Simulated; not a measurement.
# H_i (bond centre, by S) in CdS (F-43m), charge +1, part 2 of 2

Aim: the structure, spin and electronic states of H_i (bond centre, by S) in CdS (F-43m) with charge +1. The model is a cell of 54 host atoms with 1 H put in.

Plane-wave PAW DFT, r2SCAN; relaxation and single points of a defect supercell at fixed charge in a uniform background.

So far: The structure; Relaxation, r2SCAN.

### Step 3. Single point

Level of this step: plane-wave PAW DFT, r2SCAN; single point of a charged defect supercell on the structure relaxed with r2SCAN; PAW set soft_1.

Defect states can disperse in a cell of this size, so the energy is taken again at a 2×2×2 shifted mesh, on the relaxed structure. This run also reports how far each state near the gap is spread.

The sampling is now a 2×2×2 shifted mesh.

The input, qp1.point/input.yaml:

```yaml
crystal:
  checkpoint: "../qp1.relax.run"
  host: checkpoint
total_charge: 1
basis:
  ecutwfc: 500
  xc_grid: 2
hamiltonian:
  xc: r2scan
  pseudopotentials: { kind: paw, paw: { folder: soft_1 } }
kpoints:
  mp_grid: { grid: [2, 2, 2], shift: [0.5, 0.5, 0.5] }
scf:
  occupations: { method: fermi_dirac, width: 0.01 }
  max_iter: 60
output:
  forces: true
  eigenvalues: true
  charged_corrections:
    epsilon: 6.49
    static_epsilon: 10.34
    defect_position: [0.291667, 0.625, 0.625]
  eigenstates: { localisation: true }
  populations: true
  band_densities: [{ bands: [v1, v1] }, { bands: [c1, c1] }]
  write_density: true
  write_potential: true
  volumetric_format: npy
  elf: true
checkpoint:
  read: "../qp1.relax.run"
  write: "../qp1.point.run"
  compress: false
  write_wavefunctions: false
  write_every: 100000
```

Command:

```console
dft run input.yaml --threads 4 --pin off --max-ram 15073MiB --backend cpu --events-out ev --progress --plain --runs-dir out
```

Numbers of over 12 decimals in the logs are rounded to 6 here.

Output:

```text
[...]
crystal.checkpoint: the structure is that of <dir>, a `relax` run, at its step 9: its result, under r2scan at a charge of 1 e; 55 atoms read, 0 with a starting moment; crystal.structure_sha256 for this input is
[...]
Crystal: 55 atoms, lattice volume = 1371.338 Å³
Basis set: ecut = 500 eV, 34717 PW (Γ), exchange–correlation on 192×192×192 points (8 copies of the dense FFT grid, shifted against one another)
Bands: 422, of which v1, the nominal top of the filled ones, is band 351 counted from 1 (350 counted from 0)
Symmetry: 1 space group operations
[...]
k-points: 4 of 8 (time reversal used)
[...]
Stability of the state it starts from, as read at its close in the unpolarized treatment: not read negative (Ritz values of 1 − χ₀K, real part plus size of imaginary part, from 0.99 to 2.0, by its mixing steps under no symmetry)
[...]
SCF iter   7: F=-247765.725721 eV  HF=-247765.725721 eV  |F-HF|=1.45e-8  |Δ(HF+E_count)|=   3.80e-8  Δρ=1.15e-6  dr2=1.95e-8  dr2_τ=1.09e-9  ethr=1.42e-11  ⟨swp⟩=16.2  Hψ=13320  notcnv=0
SCF 1 converged in 7 iterations: F = -247765.725721 eV  dr2 = 1.95e-8
[...]
SCF converged after 7 iterations
Free energy (F): -247765.725721 eV
[...]
Internal energy: -247765.725721 eV  (E = F + TS)
E sigma→0 (E₀):  -247765.725721 eV
Fermi energy:    7.293026 eV
[...]
--- Forces (eV/Å), atoms counted from 1 ---
  atom   1  Cd     0.02439796     0.02664165     0.02705456
  atom   2  S     -0.02604660    -0.02666666    -0.02729449
  [... 3 atoms left out ...]
  atom   6  S     -0.02315632    -0.02752810    -0.03713538
  [... 3 atoms left out ...]
  atom  10  S     -0.01150710    -0.00698548     0.00198056
  [... 1 atom left out ...]
  atom  12  S     -0.01808822    -0.01810493    -0.03632534
  [... 3 atoms left out ...]
  atom  16  S     -0.01855130    -0.03839620    -0.01611378
  atom  17  Cd     0.01881392     0.02968215     0.03105429
  [... 10 atoms left out ...]
  atom  28  S     -0.03879388    -0.02017584    -0.01781878
  atom  29  Cd     0.02920200     0.01663349     0.03048562
  [... 3 atoms left out ...]
  atom  33  Cd     0.02735303     0.02745460     0.01261300
  [... 1 atom left out ...]
  atom  35  Cd     0.01942888     0.01703660     0.00494814
  [... 19 atoms left out ...]
  atom  55  H      0.00645291     0.00561500     0.00456182
  max |Σ_I F_I| component: 1.30e-3 eV/Å
--- Charged-cell corrections in eV (Makov–Payne, q = +1.000 e, ε = 6.490 of the electrons, 10.340 with the ions) ---
[...]
E_corr1          = +0.288404  (monopole, q²α_M/2εL)
  F Makov-Payne    = n/a  (the rows are of the electrons' constant alone; dft place-levels tells what screens the charge)
[...]
--- Band table (eV) ---
[...]
[... further k-points left out ...]
--- Löwdin populations: 55 sites ---
  site symbol       q [e]
     0     Cd     18.6992
     1      S      7.1006
  [... 3 atoms left out ...]
     5      S      7.0971
  [... 3 atoms left out ...]
     9      S      6.6092
  [... 1 atom left out ...]
    11      S      7.0885
  [... 3 atoms left out ...]
    15      S      7.0881
    16     Cd     18.7019
  [... 10 atoms left out ...]
    27      S      7.0880
    28     Cd     18.7019
  [... 3 atoms left out ...]
    32     Cd     18.7018
  [... 1 atom left out ...]
    34     Cd     18.7396
  [... 19 atoms left out ...]
    54      H      0.9320
  spilling = 0.007044 (of n_electrons = 702.000000)
--- Band densities, each state counted as filled ---
  window                                       electrons  max residual (eV)  cut levels
  bands: [v1, v1]                               2.000000             3.2e-9           1
  bands: [c1, c1]                               2.000000             2.7e-4           0
```

Run time: 4.6 min. Hardware: 4 threads of Arm Neoverse V2, shared host; peak memory 11 GiB; 17 min of CPU time.

Reading the cycles: dr2 is the Hartree energy of the density residual (eV), the measure of convergence; HF is the Harris–Foulkes estimate of the energy, which meets the free energy F at convergence.

Under r2SCAN at a 2×2×2 shifted mesh the largest force component on this structure is 0.04 eV/Å.

States next to the filling edge at the first k-point, on the run's own zero (eigenstates.tsv). The participation number counts the atoms that a state is spread over, of 55; bands count from 0.

```csv
spin,band,energy (eV),occupation,participation,largest share on,share
both,345,5.780,2.00,33.4,S48,0.04
both,346,5.832,2.00,34.0,S38,0.06
both,347,5.949,2.00,38.1,S38,0.04
both,348,5.949,2.00,38.1,S32,0.04
both,349,6.282,2.00,36.3,S20,0.04
both,350,6.282,2.00,36.4,S42,0.04
both,351,8.297,0.00,53.2,Cd35,0.03
both,352,9.398,0.00,30.2,Cd35,0.12
both,353,9.615,0.00,36.5,S10,0.06
both,354,9.829,0.00,25.1,H55,0.12
both,355,9.954,0.00,43.7,Cd41,0.06
```

Under r2SCAN at the first k-point of a 2×2×2 shifted mesh, the highest filled state is spread over 36 of 55 atoms, and the lowest empty one, 2.01 eV above it, is spread over 53 of 55 atoms.

Valence electrons by atom (Löwdin), nearest atoms first, with the excess over far atoms of the same element, which can also hold differences between inequivalent host sites (the log counts sites from 0):

```csv
atom,distance from the centre (Å),electrons,excess
H55,0.32,0.932,-
S10,1.66,6.609,-0.492
Cd35,2.03,18.740,0.038
S12,3.25,7.089,-0.013
S16,3.26,7.088,-0.013
S28,3.26,7.088,-0.013
Cd33,3.37,18.702,0.000
Cd29,3.38,18.702,0.001
```

Smooth density of the highest filled band in the ac plane at fractional y = 0.625, through the centre, with atoms of S and Cd and H within 0.45 Å of it.

Ten even steps from '0' (0.00 × 1e-2 Å⁻³) to '9' (1.71 × 1e-2 Å⁻³), each cell a mean:
```
00001243100000001453000010001341000
00000267400000001488300000001486200
00000135521000000259962000000269741
10000001222100000013775200000014653
10000000000000000000122100000000121
00000000000000000000000000000000000
00000000000000000000000100000000001
20000000000000000000000131000000001
00000000000000000111000001001221000
00000111000000000123100000001353100
00000012100000000025652000000158741
10000001110000000002564200000025874
10000000000000000000122100000001232
00000000000000000000000000000000000
10000000000000000000000100000000001
42000110000110000100000230001100001
01001354100011001342000011002441000
00001389400000001377300000002586200
00000147742000000148852000000269741
10000002343100000013564100000024763
10000000011100000000122100000001222
00000000000000000000000000000000000
10000000000110000000000100000000001
31000110000131000110000230000100001
```
Columns run along a (12.5 Å), rows up along c (12.5 Å). Atoms in or near the plane, at fractional coordinates: S at (0.25, 0.25), S at (0.25, 0.92), Cd at (0.00, 0.33), S at (0.59, 0.25), S at (0.59, 0.58), S at (0.58, 0.92), Cd at (0.33, 0.00), S at (0.92, 0.25), S at (0.92, 0.58), S at (0.92, 0.92), Cd at (0.67, 0.00), Cd at (0.67, 0.67), H at (0.28, 0.62).

Smooth density of the lowest empty band in the ac plane at fractional y = 0.625, through the centre, with atoms of S and Cd and H within 0.45 Å of it.

Ten steps, logarithmic in the rise over the least value, from '0' (0.02 × 1e-2 Å⁻³) to '9' (2.17 × 1e-2 Å⁻³), each cell a mean:
```
44443356532333321466423333322565423
35543368886245542578763345432677752
23443168998524542368876234432478875
21233125888523454235776312333235665
11223321233335555432233112333322222
33333334455667765554443333333344433
34432234566667775444554234432234443
32320013577766764222343332321112333
43320344367777652578632333212565323
34431477756666641699974245422677752
23332367874345541479986334431477774
21233235675213332136765333332135665
11222222232002233221233333333221222
33322233332223332334444455433333332
24432123444334432223554345532234442
32332122244333431122344343432222333
33331356533333331466423334433565423
34431367764234431477763245433677752
23442157886323442367876223431478875
32233214676412333225665302322136775
22333322233212333332232111222212333
44443334442233333334443333322233433
34554334454224432234553234421124443
43454332344332331122343333321112343
```
Columns run along a (12.5 Å), rows up along c (12.5 Å). Atoms in or near the plane, at fractional coordinates: S at (0.25, 0.25), S at (0.25, 0.92), Cd at (0.00, 0.33), S at (0.59, 0.25), S at (0.59, 0.58), S at (0.58, 0.92), Cd at (0.33, 0.00), S at (0.92, 0.25), S at (0.92, 0.58), S at (0.92, 0.92), Cd at (0.67, 0.00), Cd at (0.67, 0.67), H at (0.28, 0.62).

ELF in the ac plane at fractional y = 0.625, through the centre, with atoms of S and Cd and H within 0.45 Å of it. It is the smooth field of the valence electrons, not physical close to the nuclei.

Values, 13 rows by 16 columns, each cell a mean:
```
0.30 0.21 0.69 0.77 0.62 0.30 0.26 0.44 0.81 0.70 0.36 0.31 0.26 0.82 0.73 0.48
0.44 0.10 0.51 0.74 0.75 0.59 0.14 0.30 0.76 0.66 0.77 0.26 0.15 0.67 0.67 0.81
0.37 0.07 0.08 0.42 0.51 0.31 0.15 0.06 0.27 0.50 0.48 0.24 0.04 0.15 0.40 0.49
0.30 0.11 0.09 0.13 0.13 0.28 0.32 0.16 0.19 0.18 0.36 0.29 0.13 0.22 0.19 0.36
0.36 0.20 0.60 0.74 0.74 0.24 0.22 0.31 0.73 0.57 0.33 0.42 0.25 0.74 0.64 0.34
0.31 0.17 0.81 0.72 0.85 0.60 0.08 0.43 0.79 0.63 0.69 0.23 0.20 0.77 0.62 0.75
0.49 0.07 0.35 0.79 0.80 0.44 0.05 0.10 0.49 0.73 0.73 0.36 0.05 0.35 0.69 0.75
0.23 0.09 0.09 0.15 0.22 0.21 0.11 0.09 0.11 0.16 0.25 0.18 0.07 0.10 0.14 0.25
0.48 0.22 0.56 0.61 0.29 0.42 0.32 0.37 0.67 0.39 0.37 0.42 0.23 0.65 0.49 0.31
0.27 0.18 0.67 0.70 0.70 0.34 0.25 0.38 0.79 0.67 0.51 0.24 0.23 0.81 0.65 0.64
0.51 0.09 0.35 0.74 0.79 0.64 0.16 0.17 0.65 0.76 0.80 0.33 0.09 0.53 0.75 0.82
0.24 0.07 0.05 0.18 0.29 0.27 0.12 0.04 0.12 0.27 0.31 0.19 0.04 0.08 0.23 0.31
0.44 0.18 0.43 0.41 0.26 0.49 0.29 0.27 0.44 0.24 0.43 0.38 0.20 0.47 0.29 0.33
```
Columns run along a (12.5 Å), rows up along c (12.5 Å). Atoms in or near the plane, at fractional coordinates: S at (0.25, 0.25), S at (0.25, 0.92), Cd at (0.00, 0.33), S at (0.59, 0.25), S at (0.59, 0.58), S at (0.58, 0.92), Cd at (0.33, 0.00), S at (0.92, 0.25), S at (0.92, 0.58), S at (0.92, 0.92), Cd at (0.67, 0.00), Cd at (0.67, 0.67), H at (0.28, 0.62).

From the caveats of place-levels on the r2SCAN run of this state at a 2×2×2 shifted mesh, each cut to its opening words:

- charge +1: it parts from the run at its places by a charge that spreads by about 3.5 Å along one vector (1.8 Å or more is wide), by its potential at epsilon 6.49, taken [...]

### Step 4. Summary of results

```json
{"charge": "+1", "total moment": "none, the run has no spin polarisation", "energy gained in the first finished relaxation of this state as set up": "4.03 eV, from the start as set up", "largest displacement from the places given at the start": "0.75 Å", "neighbours of H55": "S 1.34, Cd 2.35, Cd 3.18, Cd 3.18, Cd 3.20, S 3.45, S 3.48, S 3.50 Å", "highest filled state at the first k-point": "spread over 36 of 55 atoms", "lowest empty state at the first k-point": "2.01 eV above it, spread over 53 of 55 atoms"}
```

In words: At charge +1 the cell relaxes by 4.03 eV from its start (a figure that depends in part on that start) in its first finished relaxation; after the last one (r2SCAN) atoms stand up to 0.75 Å from the places given at the start; at the first k-point the highest filled state is spread over 36 of 55 atoms and the lowest empty one lies 2.01 eV above it. place-levels (r2SCAN) holds charge +1 at 0 μB, and puts (+1/0) at 1.55 eV (with band filling) (no change of the lowest state) above the valence top, with a gap of 1.54 eV. The energy fell by 4.032 eV from the randomly displaced start; against the sites as typed, Cd35 ends farthest off, by 0.75 Å, once the mean shift is taken out. Against a neutral run at the same places, place-levels reads the difference in charge as wide (3.52 Å where it is widest against the cell, wide from 1.76 Å); the carrier so read can be that of either run. Limits: r2SCAN makes the gap too small and tends to spread out bound carriers; spin–orbit coupling, which can matter with heavy atoms, is left out.

[Logs are printed without paths, hosts, clocks, repeated set-up lines and the standing remarks that a program may print on its own settings, such as how far it seeks lower states.]

[Hosts, paths, dates, database ids (printed as entryN), source tags and the programs' standing remarks are cut or masked in the printed files.]

[A defect's name tells the site on which it was built; relaxed atoms can leave that site.]

[For some hosts the program warned that the k-mesh of the response run may be too coarse for force constants and the static dielectric constant; such warnings are not shown here.]
